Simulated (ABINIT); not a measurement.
**Te2Mo (P6_3/mmc): a self-consistent loop beyond G0W0, cycle by cycle**

How far does self-consistency move the gap of Te2Mo (P6_3/mmc)?

Method: PBE and many-body steps on it, plane waves, in ABINIT 10.8.3.

**Experimental background.**

- Gap 0.96 ± 0.02 eV: smallest (indirect) quasiparticle gap from STS band onsets; scanning tunneling spectroscopy; 77 K; bulk crystal (um-thick flakes cleaved in ultrahigh vacuum) (“Surface transport and band gap structure of exfoliated 2H-MoTe2 crystals”, 2014, arxiv:1407.1219).

- Gap 0.83 ± 0.05 eV: smallest (indirect) gap from electron and hole threshold voltage difference; ionic-liquid gated field-effect transistor; 270 K; film (exfoliated flakes 20-40 nm thick on SiO2/Si) (“Surface transport and band gap structure of exfoliated 2H-MoTe2 crystals”, 2014, arxiv:1407.1219).

- Gap 1.06 eV: direct gap at K (A transition); photoreflectance; 295 K; bulk crystal (commercial Bridgman-grown bulk crystal) (“Photoacoustic and modulated reflectance studies of indirect and direct band gap in van der Waals crystals”, 2017, pmc:5684221).

- Gap 1.03 eV: direct optical gap (A exciton hot luminescence) from PL; photoluminescence; 300 K; bulk crystal (thick exfoliated flake, about 50 layers or more) (“Direct versus indirect band gap emission and exciton-exciton annihilation in atomically thin molybdenum ditelluride (MoTe2)”, 2016, arxiv:1602.03071).

- Gap 0.94 eV: indirect optical gap from PL (phonon-assisted emission peak); photoluminescence; 300 K; bulk crystal (thick exfoliated flake, about 50 layers or more) (“Direct versus indirect band gap emission and exciton-exciton annihilation in atomically thin molybdenum ditelluride (MoTe2)”, 2016, arxiv:1602.03071).

This is a selection; 1 further report is not listed.

Report form: the programs' logs are mostly left out.

### Step 1. The starting structure

It takes space group P6_3/mmc (No. 194, hexagonal). Conventional cell: a = 3.518 Å, b = 3.518 Å, c = 13.974 Å, α = 90.00°, β = 90.00°, γ = 120.00°. Nearest to Te lie 3 Mo at 2.72 Å. Nearest to Mo lie 6 Te at 2.72 Å. Farther neighbours and most contacts between anions are not listed.

The cell and positions come from the Crystallography Open Database and are kept as given unless a step says otherwise. Spin-orbit coupling is left out unless a step names it.

### Step 2. Empty states on the mesh, 3×3×1 mesh, 162 bands

This step: ABINIT 10.8.3; DFT, PBE, plane waves, norm-conserving pseudopotentials.

The sums over transitions need many empty states on a uniform mesh; this step solves for them.

Contents of run.abi:

```
acell 3*1.0 Angstrom
rprim 
  3.518200000003 -0.000000000001 0.000000000000
  -1.759100000001 3.046850575598 0.000000000000
  0.000000000000 0.000000000000 13.973600000000
ntypat 2
znucl 52 42
natom 6
typat 1 1 1 1 2 2
xred 
  0.333333333333 0.666666666667 0.621000000000
  0.666666666667 0.333333333333 0.121000000000
  0.333333333333 0.666666666667 0.879000000000
  0.666666666667 0.333333333333 0.379000000000
  0.333333333333 0.666666666667 0.250000000000
  0.666666666667 0.333333333333 0.750000000000
pp_dirpath "pseudos"
pseudos "Te.upf, Mo.upf"
ecut 39
ngkpt 3 3 1
nshiftk 1
shiftk 0 0 0
kptopt 1
chksymbreak 0
iscf -2
irdden 1
istwfk *1
nband 162
nbdbuf 14
tolwfr 1e-09
nstep 60
prtvol 0
indata_prefix "in"
outdata_prefix "out"
tmpdata_prefix "tmp"
```

Started as:

```sh
> OMP_NUM_THREADS=1 mpirun -n 8 abinit run.abi > log
```

Wall time 2.9 min (8 MPI ranks of Intel Xeon Platinum 8488C (Sapphire Rapids), shared host); peak memory 0.87 GiB.

This step gave:

```yaml
gap: 0.9744 eV
k_of_the_valence_top: 0, 0, 0
k_of_the_conduction_bottom: 0.3333, 0.3333, 0
least_direct_gap: 1.038 eV
k_points_computed: 3
lowest_point_of_the_top_converged_band_above_the_valence_top: 30.68 eV
```

On this mesh the gap is 0.974 eV.

The density comes from a self-consistent run that is not shown.

### Step 3. Screening, 3×3×1 mesh, 148 bands, screening to 87.1 eV

The RPA dielectric matrix is built and inverted for each q.

This step: RPA screening on PBE, plane waves, norm-conserving pseudopotentials.

Changes to run.abi since step 2:

```diff
@@ -24,10 +24,11 @@
 chksymbreak 0
-iscf -2
-irdden 1
 istwfk *1
-nband 162
-nbdbuf 14
-tolwfr 1e-09
-nstep 60
-prtvol 0
+occopt 1
+irdwfk 1
+optdriver 3
+nband 148
+ecuteps 3.2
+inclvkb 2
+awtr 1
+symchi 1
 indata_prefix "in"
```

Elapsed: 76 s, on 8 MPI ranks; peak memory 3.6 GiB.

Numbers from this step:

```yaml
eps_infinity_with_local_fields_on_this_mesh_along_the_program_s_q_direction: 20.58
the_same_without_local_fields: 23.09
plasma_frequency: 33.79 eV
plane_waves_in_the_screening_matrix: 291
```

Local fields lower ε∞ by 11 %. On a Γ-centred mesh this coarse the value itself is usually too large, while a short band sum pulls it down.

### Step 4. G0W0

The self-energy is evaluated for the states that the input lists, and the levels follow from it, in one-shot runs by the linearised quasiparticle equation.

This step: G0W0 on PBE, plane waves, norm-conserving pseudopotentials.

Changes to run.abi since step 3:

```diff
@@ -27,8 +27,17 @@
 irdwfk 1
-optdriver 3
+optdriver 4
 nband 148
+gwcalctyp 0
+ecutsigx 39
+symsigma 1
+nkptgw 2
+kptgw 
+  0.0000000000 0.0000000000 0.0000000000
+  0.3333333333 0.3333333333 0.0000000000
+bdgw 
+  61 64
+  61 64
 ecuteps 3.2
-inclvkb 2
-awtr 1
-symchi 1
+irdscr 1
+ppmodel 1
 indata_prefix "in"
```

Wall time 15 s (8 MPI ranks); peak memory 2.2 GiB; 1.9 min of CPU time.

This step gave:

```yaml
g0w0_gap_on_the_points_computed: 1.434 eV
starting_gap_on_the_mesh: 0.9744 eV
k_of_the_valence_top: 0, 0, 0
k_of_the_conduction_bottom: 0.3333, 0.3333, 0
z_at_the_valence_top: 0.78
z_at_the_conduction_bottom: 0.772
least_direct_g0w0_gap_on_the_computed_points: 1.479 eV
```

The gap on the mesh goes from 0.97 eV to 1.43 eV, a correction of +0.46 eV.

### Step 5. Self-consistent COHSEX, cycle 1

This step: self-consistent COHSEX on PBE, plane waves, norm-conserving pseudopotentials.

Changes to run.abi since step 4:

```diff
@@ -29,15 +29,17 @@
 nband 148
-gwcalctyp 0
+gwcalctyp 27
 ecutsigx 39
-symsigma 1
-nkptgw 2
+symsigma 0
+nkptgw 3
 kptgw 
   0.0000000000 0.0000000000 0.0000000000
+  0.3333333333 0.0000000000 0.0000000000
   0.3333333333 0.3333333333 0.0000000000
 bdgw 
-  61 64
-  61 64
+  49 68
+  49 68
+  49 68
 ecuteps 3.2
 irdscr 1
-ppmodel 1
+rhoqpmix 0.3
 indata_prefix "in"
```

The job ended after 48 s (8 MPI ranks; peak memory 3.8 GiB).

This step gave:

```yaml
quasiparticle_gap_on_the_points_computed: 1.499 eV
gap_of_the_density_functional_on_the_mesh: 0.9744 eV
k_of_the_valence_top: 0, 0, 0
k_of_the_conduction_bottom: 0.3333, 0.3333, 0
z_at_the_valence_top: 1
z_at_the_conduction_bottom: 1
least_direct_quasiparticle_gap_on_the_computed_points: 1.561 eV
```

Against G0W0 in ABINIT (3×3×1 mesh, 148 bands, screening to 87.1 eV, Godby-Needs plasmon pole), the gap moves by +0.065 eV.

### Step 6. Screening, 3×3×1 mesh, 148 bands, screening to 87.1 eV

This step: RPA screening on PBE, plane waves, norm-conserving pseudopotentials.

Changes to run.abi since step 5:

```diff
@@ -27,19 +27,15 @@
 irdwfk 1
-optdriver 4
+optdriver 3
 nband 148
+ecuteps 3.2
+inclvkb 2
+awtr 1
+symchi 1
 gwcalctyp 27
-ecutsigx 39
-symsigma 0
-nkptgw 3
-kptgw 
-  0.0000000000 0.0000000000 0.0000000000
-  0.3333333333 0.0000000000 0.0000000000
-  0.3333333333 0.3333333333 0.0000000000
-bdgw 
-  49 68
-  49 68
-  49 68
-ecuteps 3.2
-irdscr 1
-rhoqpmix 0.3
+nfreqre 1
+nfreqim 0
+mbpt_sciss 0.593 eV
+nqptdm 1
+qptdm 
+  0 0 0
 indata_prefix "in"
```

It took 64 s on 8 MPI ranks; peak memory 3.6 GiB.

Numbers from this step:

| Item | Value |
| --- | --- |
| ε∞ with local fields, on this mesh, along the program's q direction | 16.36 |
| the same without local fields | 17.88 |
| plasma frequency | 33.79 eV |
| plane waves in the screening matrix | 291 |

This screening uses the functional's bands under a rigid shift, the mean opening of the cycle before.

### Step 7. Screening, 3×3×1 mesh, 148 bands, screening to 87.1 eV

This step: RPA screening on PBE from quasiparticle energies and orbitals, plane waves, norm-conserving pseudopotentials.

Changes to run.abi since step 6:

```diff
@@ -36,6 +36,7 @@
 nfreqim 0
-mbpt_sciss 0.593 eV
-nqptdm 1
+irdqps 1
+nqptdm 2
 qptdm 
-  0 0 0
+  0.3333333333 0.0000000000 0.0000000000
+  0.3333333333 0.3333333333 0.0000000000
 indata_prefix "in"
```

Contents of mrgscr.stdin:

```
2
merged
q0_SCR
out_SCR
1
```

Started as:

```sh
> OMP_NUM_THREADS=1 mpirun -n 8 abinit run.abi > log; mrgscr < mrgscr.stdin
```

Elapsed: 24 s, on 8 MPI ranks; peak memory 2.5 GiB; 3.1 min of CPU time.

This step gave:

| Property | Result |
| --- | --- |
| plasma frequency | 33.79 eV |
| plane waves in the screening matrix | 291 |

This screening reads the quasiparticle levels of the cycle before.

### Step 8. Self-consistent COHSEX, cycle 2

The corrected levels of the last cycle go back in.

This step: self-consistent COHSEX on PBE, plane waves, norm-conserving pseudopotentials.

Changes to run.abi since step 7:

```diff
@@ -27,16 +27,20 @@
 irdwfk 1
-optdriver 3
+optdriver 4
 nband 148
-ecuteps 3.2
-inclvkb 2
-awtr 1
-symchi 1
 gwcalctyp 27
-nfreqre 1
-nfreqim 0
-irdqps 1
-nqptdm 2
-qptdm 
+ecutsigx 39
+symsigma 0
+nkptgw 3
+kptgw 
+  0.0000000000 0.0000000000 0.0000000000
   0.3333333333 0.0000000000 0.0000000000
   0.3333333333 0.3333333333 0.0000000000
+bdgw 
+  49 68
+  49 68
+  49 68
+ecuteps 3.2
+irdscr 1
+irdqps 1
+rhoqpmix 0.3
 indata_prefix "in"
```

Started as:

```sh
> OMP_NUM_THREADS=1 mpirun -n 8 abinit run.abi > log
```

It took 48 s on 8 MPI ranks; peak memory 3.8 GiB.

This step gave:

- quasiparticle gap on the points computed: 1.454 eV
- gap of the density functional on the mesh: 0.9744 eV
- k of the valence top: 0, 0, 0
- k of the conduction bottom: 0.3333, 0.3333, 0
- least direct quasiparticle gap on the computed points: 1.599 eV

Against the cycle before, the gap moves by −0.045 eV.

### Step 9. Screening, 3×3×1 mesh, 148 bands, screening to 87.1 eV

This step: RPA screening on PBE, plane waves, norm-conserving pseudopotentials.

Changes to run.abi since step 8:

```diff
@@ -27,20 +27,15 @@
 irdwfk 1
-optdriver 4
+optdriver 3
 nband 148
+ecuteps 3.2
+inclvkb 2
+awtr 1
+symchi 1
 gwcalctyp 27
-ecutsigx 39
-symsigma 0
-nkptgw 3
-kptgw 
-  0.0000000000 0.0000000000 0.0000000000
-  0.3333333333 0.0000000000 0.0000000000
-  0.3333333333 0.3333333333 0.0000000000
-bdgw 
-  49 68
-  49 68
-  49 68
-ecuteps 3.2
-irdscr 1
-irdqps 1
-rhoqpmix 0.3
+nfreqre 1
+nfreqim 0
+mbpt_sciss 0.679 eV
+nqptdm 1
+qptdm 
+  0 0 0
 indata_prefix "in"
```

Run time: 60 s. Hardware: 8 MPI ranks; peak memory 3.6 GiB; 8 min of CPU time.

This step gave:

```yaml
eps_infinity_with_local_fields_on_this_mesh_along_the_program_s_q_direction: 15.92
the_same_without_local_fields: 17.36
plasma_frequency: 33.79 eV
plane_waves_in_the_screening_matrix: 291
```

This screening uses the functional's bands under a rigid shift, the mean opening of the cycle before.

### Step 10. Screening, 3×3×1 mesh, 148 bands, screening to 87.1 eV

This step: RPA screening on PBE from quasiparticle energies and orbitals, plane waves, norm-conserving pseudopotentials.

Changes to run.abi since step 9:

```diff
@@ -36,6 +36,7 @@
 nfreqim 0
-mbpt_sciss 0.679 eV
-nqptdm 1
+irdqps 1
+nqptdm 2
 qptdm 
-  0 0 0
+  0.3333333333 0.0000000000 0.0000000000
+  0.3333333333 0.3333333333 0.0000000000
 indata_prefix "in"
```

mrgscr.stdin is that of step 7.

Started as:

```sh
> OMP_NUM_THREADS=1 mpirun -n 8 abinit run.abi > log; mrgscr < mrgscr.stdin
```

It took 25 s on 8 MPI ranks; peak memory 2.5 GiB.

Numbers from this step:

| Property | Result |
| --- | --- |
| plasma frequency | 33.79 eV |
| plane waves in the screening matrix | 291 |

This screening reads the quasiparticle levels of the cycle before.

### Step 11. Self-consistent COHSEX, cycle 3

This step: self-consistent COHSEX on PBE, plane waves, norm-conserving pseudopotentials.

Changes to run.abi since step 10:

```diff
@@ -27,16 +27,20 @@
 irdwfk 1
-optdriver 3
+optdriver 4
 nband 148
-ecuteps 3.2
-inclvkb 2
-awtr 1
-symchi 1
 gwcalctyp 27
-nfreqre 1
-nfreqim 0
-irdqps 1
-nqptdm 2
-qptdm 
+ecutsigx 39
+symsigma 0
+nkptgw 3
+kptgw 
+  0.0000000000 0.0000000000 0.0000000000
   0.3333333333 0.0000000000 0.0000000000
   0.3333333333 0.3333333333 0.0000000000
+bdgw 
+  49 68
+  49 68
+  49 68
+ecuteps 3.2
+irdscr 1
+irdqps 1
+rhoqpmix 0.3
 indata_prefix "in"
```

Started as:

```sh
> OMP_NUM_THREADS=1 mpirun -n 8 abinit run.abi > log
```

It took 56 s on 8 MPI ranks; peak memory 3.8 GiB.

This step gave:

```yaml
quasiparticle_gap_on_the_points_computed: 1.462 eV
gap_of_the_density_functional_on_the_mesh: 0.9744 eV
k_of_the_valence_top: 0, 0, 0
k_of_the_conduction_bottom: 0.3333, 0.3333, 0
least_direct_quasiparticle_gap_on_the_computed_points: 1.606 eV
```

Against the cycle before, the gap moves by +0.008 eV.

### Step 12. Screening, 3×3×1 mesh, 148 bands, screening to 87.1 eV

This step: RPA screening on PBE, plane waves, norm-conserving pseudopotentials.

Changes to run.abi since step 11:

```diff
@@ -27,20 +27,15 @@
 irdwfk 1
-optdriver 4
+optdriver 3
 nband 148
+ecuteps 3.2
+inclvkb 2
+awtr 1
+symchi 1
 gwcalctyp 27
-ecutsigx 39
-symsigma 0
-nkptgw 3
-kptgw 
-  0.0000000000 0.0000000000 0.0000000000
-  0.3333333333 0.0000000000 0.0000000000
-  0.3333333333 0.3333333333 0.0000000000
-bdgw 
-  49 68
-  49 68
-  49 68
-ecuteps 3.2
-irdscr 1
-irdqps 1
-rhoqpmix 0.3
+nfreqre 1
+nfreqim 0
+mbpt_sciss 0.692 eV
+nqptdm 1
+qptdm 
+  0 0 0
 indata_prefix "in"
```

Run time: 70 s. Hardware: 8 MPI ranks; peak memory 3.6 GiB.

This step gave:

- ε∞ with local fields, on this mesh, along the program's q direction: 15.86
- the same without local fields: 17.29
- plasma frequency: 33.79 eV
- plane waves in the screening matrix: 291

This screening uses the functional's bands under a rigid shift, the mean opening of the cycle before.

### Step 13. Screening, 3×3×1 mesh, 148 bands, screening to 87.1 eV

This step: RPA screening on PBE from quasiparticle energies and orbitals, plane waves, norm-conserving pseudopotentials.

Changes to run.abi since step 12:

```diff
@@ -36,6 +36,7 @@
 nfreqim 0
-mbpt_sciss 0.692 eV
-nqptdm 1
+irdqps 1
+nqptdm 2
 qptdm 
-  0 0 0
+  0.3333333333 0.0000000000 0.0000000000
+  0.3333333333 0.3333333333 0.0000000000
 indata_prefix "in"
```

mrgscr.stdin is that of step 10.

Started as:

```sh
> OMP_NUM_THREADS=1 mpirun -n 8 abinit run.abi > log; mrgscr < mrgscr.stdin
```

It took 25 s on 8 MPI ranks; peak memory 2.5 GiB; 3.2 min of CPU time.

Numbers from this step:

* plasma frequency: 33.79 eV
* plane waves in the screening matrix: 291

This screening reads the quasiparticle levels of the cycle before.

### Step 14. Self-consistent COHSEX, cycle 4

This step: self-consistent COHSEX on PBE, plane waves, norm-conserving pseudopotentials.

Changes to run.abi since step 13:

```diff
@@ -27,16 +27,20 @@
 irdwfk 1
-optdriver 3
+optdriver 4
 nband 148
-ecuteps 3.2
-inclvkb 2
-awtr 1
-symchi 1
 gwcalctyp 27
-nfreqre 1
-nfreqim 0
-irdqps 1
-nqptdm 2
-qptdm 
+ecutsigx 39
+symsigma 0
+nkptgw 3
+kptgw 
+  0.0000000000 0.0000000000 0.0000000000
   0.3333333333 0.0000000000 0.0000000000
   0.3333333333 0.3333333333 0.0000000000
+bdgw 
+  49 68
+  49 68
+  49 68
+ecuteps 3.2
+irdscr 1
+irdqps 1
+rhoqpmix 0.3
 indata_prefix "in"
```

Started as:

```sh
> OMP_NUM_THREADS=1 mpirun -n 8 abinit run.abi > log
```

Wall time 57 s (8 MPI ranks); peak memory 3.8 GiB.

This step gave:

```yaml
quasiparticle_gap_on_the_points_computed: 1.493 eV
gap_of_the_density_functional_on_the_mesh: 0.9744 eV
k_of_the_valence_top: 0, 0, 0
k_of_the_conduction_bottom: 0.3333, 0.3333, 0
least_direct_quasiparticle_gap_on_the_computed_points: 1.613 eV
```

Against the cycle before, the gap moves by +0.031 eV.

[end of part 1 of 2]

[Paths, hosts, dates, memory and timing lines, banners, echoed tables and standing remarks are left out of the program output.]

[Logs are printed without paths, hosts, clocks, repeated set-up lines and the standing remarks that a program may print on its own settings, such as how far it seeks lower states.]

[Runs of the session that timed out or met a known fault of the program may be left out.]

[Hosts, paths, dates, database ids (printed as entryN), source tags and the programs' standing remarks are cut or masked in the printed files.]

[G0W0 gaps are taken among the corrected bands and points alone; a level outside them can change the order at an edge.]

[Where the unnamed code stands beside ABINIT at settings called matched, ABINIT's density can come from a denser mesh and the files from another edition; pairs whose starting gaps differed by over 0.03 eV were left out, so agreement reads better than it is.]
